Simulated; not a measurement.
**Ir (Fm-3m): ballistic conductance**

Wanted: the ballistic conductance of Ir (Fm-3m) along low-index directions, as a figure of merit for narrow wires.

Method: plane-wave DFT, PBE, PAW files; ballistic transport by layer matching (Landauer), zero bias.

Report form: the programs' logs are mostly left out.

### Step 1. The structure

Symmetry: Fm-3m, No. 225, cubic system. Conventional cell: a = 3.839 Å, b = 3.839 Å, c = 3.839 Å, α = 90.00°, β = 90.00°, γ = 90.00°. Nearest to Ir lie 12 Ir at 2.71 Å.

### Step 2. The bulk crystal

A single point of the primitive cell comes first: the pressure and the density of states show where the cell and the Fermi level stand, and the states by energy give velocity sums over the whole Fermi surface.

input.yaml

```yaml
crystal:
  lattice:
    - [0.0, 1.9197, 1.9197]
    - [1.9197, 0.0, 1.9197]
    - [1.9197, 1.9197, 0.0]
  atoms:
    - { symbol: Ir, position: [0.0, 0.0, 0.0] }
hamiltonian:
  xc: pbe
scf:
  occupations: { method: fermi_dirac, width: 0.1 }
kpoints:
  mp_grid: { grid: [18, 18, 18] }
output:
  states_by_energy: { minimum_broadening: 0.025 }
  dos: { projected: false, e_range: [-8, 6], de: 0.05 }
  forces: true
  stress: true
```

The run is started by

```sh
dft run input.yaml --threads 4 --pin off --max-ram 15360MiB --backend cpu --events-out ev --progress --plain --runs-dir out
```

It took 45 s on 4 threads of Arm Neoverse V2, shared host; peak memory 1.1 GiB; 2.7 min of CPU time.

This step gave:

| Item | Value |
| --- | --- |
| free energy | -11935.3170 eV |
| energy at zero smearing | -11935.3021 eV |
| Fermi energy | 25.83 eV |
| pressure | 9.224 GPa |

The density of states has structure finer than the step of the table below, so its rows give means over 0.5 eV, whole bins alone (the curve runs from -8 to 6 eV). Peaks (eV: height): -6.95: 1.29, -3.40: 2.27, -2.80: 1.34, -1.70: 1.50, 0.75: 1.62.

Cut short of the highest computed levels, where the bands run out. Table of density of states by energy, zero at the Fermi level; means over each step:

```
energy (eV)  density of states (states/eV a cell)
       -7.5                                 0.850
       -7.0                                  1.22
       -6.5                                  1.15
       -6.0                                 0.871
       -5.5                                  1.05
       -5.0                                  1.05
       -4.5                                  1.26
       -4.0                                  1.48
       -3.5                                  1.75
       -3.0                                  1.08
       -2.5                                 0.906
       -2.0                                  1.10
       -1.5                                  1.12
       -1.0                                 0.893
       -0.5                                 0.848
        0.0                                 0.916
        0.5                                  1.36
        1.0                                  1.15
        1.5                                 0.436
        2.0                                 0.268
        2.5                                 0.271
        3.0                                 0.274
        3.5                                 0.271
        4.0                                 0.269
        4.5                                 0.259
        5.0                                 0.246
        5.5                                 0.229
```

The pressure of 9.2 GPa shows that this functional would expand the cell, by an amount that the stiffness sets; the lattice is kept as given.

### Step 3. Current along the normal of (100)

The cell is set up so that its first two vectors span the (100) plane. A perfect crystal passes every channel, so the count of right-moving states at the Fermi level is the result. The mesh across the current, 30×30, is finer than the density's, because channels open and close sharply across the zone. Energies from -0.27 to 0.27 eV in steps of 0.036 eV cover the slope of the Fermi function at 300 K, so the program can form a conductance.

System of this step: Ir. The structure is cubic, space group Fm-3m (No. 225). Conventional cell: a = 3.839 Å, b = 3.839 Å, c = 3.839 Å, α = 90.00°, β = 90.00°, γ = 90.00°. Ir has 12 Ir at 2.71 Å nearest. built on the (1 0 0) plane.

input.yaml

```yaml
crystal:
  lattice:
    - [2.7148657757, 0.0, 0.0]
    - [0.0, 2.7148657757, 0.0]
    - [0.0, 0.0, 3.8394]
  atoms:
    - { symbol: Ir, position: [0.0, 0.0, 0.0] }
    - { symbol: Ir, position: [0.5, 0.5, 0.5] }
hamiltonian:
  xc: pbe
scf:
  occupations: { method: fermi_dirac, width: 0.1 }
kpoints:
  mp_grid: { grid: [14, 14, 10] }
output:
  transmission:
    leads: [[0, 0]]
    kmesh: [30, 30]
    e_range: [-0.27, 0.27]
    de: 0.036
```

Wall time 45 s (4 threads); peak memory 0.37 GiB; 97 s of CPU time.

Numbers from this step:

```
free energy                                : -23870.6267 eV
energy at zero smearing                    : -23870.5955 eV
Fermi energy                               : 25.78 eV
cell area                                  : 7.370 Å²
ballistic conductance of the lead          : 2.05e15 S/m²
estimated errors of the lead's conductance : 0, 5.7, 0 % (band edges, k-mesh, distance from neutral)
lead conductance per cell                  : 1.952 G₀
```

Per spin. The open channels, zone mean, lead by energy, zero at the Fermi level:

```
energy (eV)  open channels, zone mean, lead
     -0.270                            1.81
     -0.234                            1.83
     -0.198                            1.85
     -0.162                            1.91
     -0.126                            1.93
     -0.090                            1.95
     -0.054                            1.95
     -0.018                            1.96
      0.018                            1.95
      0.054                            1.94
      0.090                            1.95
      0.126                            2.05
      0.162                            2.03
      0.198                            2.03
      0.234                            2.07
      0.270                            2.02
```

Open channels over k1 and k2. At -0.0180 eV from the Fermi level (the log's summary may quote the solved energy on the other side of it).

Ten even steps from '_' (0.00) to '@' (4.00), each cell a mean:
```
@@@@@@++++==::__::::==++++++++++++++++++==::::__::==++++@@@@
####**==--::::::::::::--==++++++++++==--::::::::::::--==**##
======::::****************==++++++==****************::::====
====::::##::::::------------******------------::::::##::::==
..__::::##::::--============++++++============--::::##::::__
__::::::##::======================================::##::::::
==--::::##::======================================::##::::--
======::##::==============**********==============::##::====
========**::==========++##############++==========::**======
======================####%%@@@@@@%%####====================
==========##==========####@@@@@@@@@@####==========##========
========++**==========####@@@@@@@@@@####==========**++======
========**::==========**####%%%%%%####**==========::**======
======::##::============++##########++============::##::====
====::::##::======================================::##::::==
..::::::##::======================================::##::::::
____::::##::::==================================::::##::::__
==--::::##::::::------------++++++------------::::::##::::--
======::==++++++++++++++++==++++++==++++++++++++++++==::====
++++++==::::::::::::::--++==========++--::::::::::::::==++++
@@@@%%====--::..::::--==================--::::..::--====%%@@
@@@@@@========____==========================____========@@@@
```
Columns: k1 (b1) from -0.5 to 0.467; rows upwards: k2 (b2) from -0.5 to 0.467.

K parallel (0, 0); listed up to 1.5 Å⁻¹. The Im kz of the slowest decaying states by energy, zero at the Fermi level:

```csv
energy (eV),decay 1 (Å⁻¹),decay 2 (Å⁻¹)
-0.270,0.398,0.690
-0.234,0.405,0.692
-0.198,0.413,0.693
-0.162,0.420,0.695
-0.126,0.426,0.697
-0.090,0.433,0.698
-0.054,0.440,0.700
-0.018,0.446,0.702
0.018,0.452,0.703
0.054,0.459,0.705
0.090,0.465,0.706
0.126,0.471,0.708
0.162,0.476,0.709
0.198,0.482,0.711
0.234,0.488,0.712
0.270,0.493,0.714
```

The program's largest error estimate for it is 5.7 %, from the k-mesh.

By hand: G/A = G0 N/A = 7.748×10⁻⁵ S × 1.952 / 7.370×10⁻²⁰ m² = 2.05×10¹⁵ S/m², with N the thermal mean of the channels per spin.

### Step 4. Current along the normal of (110)

The cell is set up so that its first two vectors span the (110) plane. A perfect crystal passes every channel, so the count of right-moving states at the Fermi level is the result.

This run holds the same structure in another cell (b 2.715 → 3.839 Å, c 3.839 → 2.715 Å).

input.yaml

```yaml
crystal:
  lattice:
    - [2.7148657757, 0.0, 0.0]
    - [0.0, 3.8394, 0.0]
    - [0.0, 0.0, 2.7148657757]
  atoms:
    - { symbol: Ir, position: [0.0, 0.0, 0.0] }
    - { symbol: Ir, position: [0.5, 0.5, 0.5] }
hamiltonian:
  xc: pbe
scf:
  occupations: { method: fermi_dirac, width: 0.1 }
kpoints:
  mp_grid: { grid: [14, 10, 14] }
output:
  transmission:
    leads: [[0, 0]]
    kmesh: [30, 22]
    e_range: [-0.27, 0.27]
    de: 0.036
```

Elapsed: 82 s, on 4 threads; peak memory 0.38 GiB.

This step gave:

- cell area: 10.42 Å²
- ballistic conductance of the lead: 2.01e15 S/m²
- estimated errors of the lead's conductance: 0, 3.9, 0.9 % (band edges, k-mesh, distance from neutral)
- lead conductance per cell: 2.705 G₀

Per spin. The open channels, zone mean, lead by energy, zero at the Fermi level:

| energy (eV) | open channels, zone mean, lead |
| --- | --- |
| -0.270 | 2.64 |
| -0.234 | 2.63 |
| -0.198 | 2.67 |
| -0.162 | 2.66 |
| -0.126 | 2.68 |
| -0.090 | 2.69 |
| -0.054 | 2.69 |
| -0.018 | 2.67 |
| 0.018 | 2.68 |
| 0.054 | 2.78 |
| 0.090 | 2.83 |
| 0.126 | 2.86 |
| 0.162 | 2.84 |
| 0.198 | 2.85 |
| 0.234 | 2.88 |
| 0.270 | 2.84 |

Open channels over k1 and k2. At -0.0180 eV from the Fermi level (the log's summary may quote the solved energy on the other side of it).

Ten even steps from '0' (0.00) to '9' (6.00):
```
000066655535555655553555666000
000066556666555555566665566000
000035666666655555666666653000
000053666666665556666666635000
001153333333336563333333335110
311113333333365556333333331111
665511333333655555633333311556
666551333333556665533333315566
996651333335556665553333315669
999665333335566666553333356699
999665633335566666553333656699
999665333335566666553333356699
996651333335556665553333315669
666551333333556665533333315566
665511333333655555633333311556
311113333333365556333333331111
001153333333336563333333335110
000053666666665556666666635000
000035666666655555666666653000
000066556666555555566665566000
000066655535555655553555666000
000066666333366666333366666000
```
Columns: k1 (b1) from -0.5 to 0.467; rows upwards: k2 (b2) from -0.5 to 0.455.

K parallel (0, 0); listed up to 1.5 Å⁻¹. The Im kz of the slowest decaying states by energy, zero at the Fermi level:

```csv
energy (eV),decay 1 (Å⁻¹),decay 2 (Å⁻¹),decay 3 (Å⁻¹),decay 4 (Å⁻¹)
-0.270,0.454,0.484,0.690,1.04
-0.234,0.461,0.484,0.691,1.04
-0.198,0.468,0.485,0.693,1.05
-0.162,0.475,0.485,0.694,1.05
-0.126,0.481,0.485,0.695,1.05
-0.090,0.485,0.488,0.697,1.06
-0.054,0.485,0.494,0.698,1.06
-0.018,0.485,0.500,0.699,1.06
0.018,0.485,0.506,0.700,1.06
0.054,0.485,0.511,0.702,1.07
0.090,0.485,0.517,0.703,1.07
0.126,0.485,0.522,0.704,1.07
0.162,0.485,0.528,0.705,1.07
0.198,0.484,0.533,0.706,1.07
0.234,0.484,0.538,0.707,1.08
0.270,0.484,0.543,0.708,1.08
```

The ballistic conductance of the lead is 2.0e15 S/m², 2.0 % under the 2.1e15 S/m² of the last finished run, within the error estimates, leads' steps apart, of 5.7 and 3.9 %.

### Step 5. Current along the normal of (111)

The cell is set up so that its first two vectors span the (111) plane. A perfect crystal passes every channel, so the count of right-moving states at the Fermi level is the result.

System of this step: Ir. Symmetry: Fm-3m, No. 225, cubic system. The conventional cell has a = 3.839 Å, b = 3.839 Å, c = 3.839 Å, α = 90.00°, β = 90.00°, γ = 90.00°. Nearest to Ir lie 12 Ir at 2.71 Å. built on the (1 1 1) plane.

input.yaml

```yaml
crystal:
  lattice:
    - [2.7148657757, 0.0, 0.0]
    - [-1.3574328878, 2.3511427296, 0.0]
    - [0.0, 0.0, 6.6500358706]
  atoms:
    - { symbol: Ir, position: [0.0, 0.0, 0.0] }
    - { symbol: Ir, position: [0.3333333333, 0.6666666667, 0.3333333333] }
    - { symbol: Ir, position: [0.6666666667, 0.3333333333, 0.6666666667] }
hamiltonian:
  xc: pbe
scf:
  occupations: { method: fermi_dirac, width: 0.1 }
kpoints:
  mp_grid: { grid: [17, 17, 6] }
output:
  transmission:
    leads: [[0, 0]]
    kmesh: [36, 36]
    e_range: [-0.27, 0.27]
    de: 0.036
```

Elapsed: 39 s, on 4 threads; peak memory 0.43 GiB.

This step gave:

```yaml
free_energy: -35805.9455 eV
energy_at_zero_smearing: -35805.9021 eV
fermi_energy: 25.79 eV
cell_area: 6.383 Å²
ballistic_conductance_of_the_lead: 1.94e15 S/m²
estimated_errors_of_the_lead_s_conductance: 0, 3.6, 0.3 % (band edges, k-mesh, distance from neutral)
lead_conductance_per_cell: 1.597 G₀
```

Per spin. Open channels, zone mean, lead against energy, zero at the Fermi level:

```csv
energy (eV),"open channels, zone mean, lead"
-0.270,1.51
-0.234,1.52
-0.198,1.52
-0.162,1.55
-0.126,1.55
-0.090,1.56
-0.054,1.56
-0.018,1.61
0.018,1.62
0.054,1.61
0.090,1.61
0.126,1.58
0.162,1.60
0.198,1.63
0.234,1.71
0.270,1.68
```

Open channels over k1 and k2. At -0.0180 eV from the Fermi level (the log's summary may quote the solved energy on the other side of it).

Ten even steps from '_' (0.39) to '@' (3.00), each cell a mean:
```
********::**--::::::::::::::**--==********::::==::::::::::::::::==::::==
--++++++::****++::::::::::::****++--++++++::::::__::..::::::::::..__::::
==========%%####**==**********####****========**::::__::==::::==__::::==
::::==**@@**********========--**********%%##**::::::::::::::__::::::::::
::::::--**********************************##**::::::::::::::::==::::::::
::::::::::%%==******************************==**::::::::::::::::__::::::
::::::::::@@::******************************++==##==::::::::::::....::::
==::::::::@@::**********************************==++##::::::::====..::==
::==****##**==**************************************==****##****::::::::
++++--++@@**************************************************%%**::++++++
******==--%%**************************************************%%::******
********::**##**************************************************##--==**
--------::**##%%****++**************************************++**@@**++--
====::::==**========**==************************************::%%========
::::::__::::::::::::::##++==********************************::@@::::::::
::::::::__::::::::::::::==##--******************************::@@::::::::
::::::::::==::::::::::::::::************************************==::::::
::::::::::::..::::::::::::::**%%##**********++++++++++**********@@++--::
==::::::::==..::==::::::::==++++##++%%******==########++******%%##++++==
::==::____::::::::::__::__==::::========%%%%**::::::::::==%%%%**::======
++--::..--::::::::::::::..--::::******++--++**::::::::::::::++**::******
****==::--==::::::::::::::**::::**********::--==::::::::::::::**::--****
```
Columns: k1 (b1) from -0.5 to 0.472; rows upwards: k2 (b2) from -0.5 to 0.472.

K parallel (0, 0); listed up to 1.5 Å⁻¹. Im kz of the slowest decaying states against energy, zero at the Fermi level:

| energy (eV) | decay 1 (Å⁻¹) | decay 2 (Å⁻¹) | decay 3 (Å⁻¹) |
| --- | --- | --- | --- |
| -0.270 | 0.138 | 0.547 | 0.702 |
| -0.234 | 0.142 | 0.555 | 0.704 |
| -0.198 | 0.147 | 0.562 | 0.705 |
| -0.162 | 0.151 | 0.569 | 0.706 |
| -0.126 | 0.155 | 0.576 | 0.708 |
| -0.090 | 0.159 | 0.583 | 0.709 |
| -0.054 | 0.163 | 0.589 | 0.710 |
| -0.018 | 0.167 | 0.595 | 0.712 |
| 0.018 | 0.170 | 0.602 | 0.713 |
| 0.054 | 0.173 | 0.607 | 0.714 |
| 0.090 | 0.177 | 0.613 | 0.715 |
| 0.126 | 0.180 | 0.619 | 0.716 |
| 0.162 | 0.183 | 0.624 | 0.718 |
| 0.198 | 0.186 | 0.630 | 0.719 |
| 0.234 | 0.189 | 0.635 | 0.720 |
| 0.270 | 0.191 | 0.640 | 0.721 |

The ballistic conductance of the lead is 1.9e15 S/m², 3.6 % under the 2.0e15 S/m² of the last finished run, within the error estimates, leads' steps apart, of 3.9 and 3.6 %.

### Step 6. Sums over the Fermi surface

This step: plane-wave DFT, PBE, PAW files; ballistic transport by layer matching (Landauer), zero bias; Drude sums at 300 K from the states by energy.

This step gave:

| Property | Result |
| --- | --- |
| neutral level | -0.02182 eV from the run's Fermi level |
| DOS at the Fermi level | 0.8978 states/eV a cell |
| DOS at the Fermi level per atom | 0.8978 states/eV an atom |
| plasma energies | 10.67, 10.67, 10.67 eV |
| r.m.s. Fermi speed | 828403 m/s |
| resistivity × relaxation time, principal values | 4.30e-22, 4.30e-22, 4.30e-22 Ω m s |
| resistivity × relaxation time | 4.30e-22 Ω m s |

Conductivity over relaxation time, 300 K, Cartesian axes of the cell (S/(m s)):

```
2325470000000000065536                      0                      0
                     0 2325470000000000065536                      0
                     0                      0 2325470000000000065536
```

Density of states, thermal kernel of 300 K against energy, zero at the neutral level; read off at these points:

energy (eV), density of states, thermal kernel of 300 K (states/eV a cell) and a bar from the least value:
```
    -1.50       1.07 #################
    -1.40       0.97 ##############
    -1.30       0.90 ############
    -1.20       0.94 #############
    -1.10       0.96 ##############
    -1.00       0.92 ############
    -0.90       0.89 ############
    -0.80       0.87 ###########
    -0.65       0.85 ##########
    -0.55       0.84 ##########
    -0.45       0.84 ##########
    -0.35       0.84 ##########
    -0.25       0.85 ###########
    -0.15       0.87 ###########
    -0.05       0.89 ###########
     0.00       0.90 ############
     0.05       0.91 ############
     0.15       0.95 #############
     0.25       1.00 ###############
     0.35       1.07 ################
     0.45       1.17 ###################
     0.55       1.38 #########################
     0.65       1.52 #############################
     0.80       1.55 ##############################
     0.90       1.50 ############################
     1.00       1.24 #####################
     1.10       1.03 ###############
     1.20       0.85 ##########
     1.30       0.72 #######
     1.40       0.64 #####
     1.50       0.47
```

Squared plasma energy, xx = yy = zz against chemical potential, zero at the neutral level:

| chemical potential (eV) | squared plasma energy, xx = yy = zz (eV²) |
| --- | --- |
| -1.50 | 108 |
| -1.40 | 107 |
| -1.30 | 105 |
| -1.20 | 104 |
| -1.10 | 104 |
| -1.00 | 104 |
| -0.90 | 104 |
| -0.80 | 105 |
| -0.65 | 106 |
| -0.55 | 107 |
| -0.45 | 108 |
| -0.35 | 110 |
| -0.25 | 111 |
| -0.15 | 112 |
| -0.05 | 113 |
| 0.00 | 114 |
| 0.05 | 114 |
| 0.15 | 115 |
| 0.25 | 116 |
| 0.35 | 116 |
| 0.45 | 116 |
| 0.55 | 116 |
| 0.65 | 114 |
| 0.80 | 106 |
| 0.90 | 96.6 |
| 1.00 | 88.2 |
| 1.10 | 82.9 |
| 1.20 | 80.1 |
| 1.30 | 78.8 |
| 1.40 | 77.3 |
| 1.50 | 75.6 |

The last column is rho x lambda for a spherical Fermi surface alone. Sharvin, by row:

```csv
run,G per area (S/m²),0.75 / (G per area) (Ω m²)
hkl100,2.05e15,3.65e-16
hkl110,2.01e15,3.73e-16
hkl111,1.94e15,3.87e-16
```

### Step 7. Transmission mesh of span 20 Å

This rung of the mesh ladder takes 10×10 points.

This step: plane-wave DFT, PBE, PAW files; ballistic transport by layer matching (Landauer), zero bias.

input.yaml: that of step 5 with these lines changed.

```diff
@@ -18,3 +18,3 @@
     leads: [[0, 0]]
-    kmesh: [36, 36]
+    kmesh: [10, 10]
     e_range: [-0.27, 0.27]
```

It took 5.8 s on 4 threads; peak memory 0.43 GiB.

The run finished with changed settings (output.transmission.kmesh = [10, 10]); it serves as a test.

(Part 1 of 2 ends here.)

[Logs are printed without paths, hosts, clocks, repeated set-up lines and the standing remarks that a program may print on its own settings, such as how far it seeks lower states.]

[Hosts, paths, dates, database ids (printed as entryN), source tags and the programs' standing remarks are cut or masked in the printed files.]
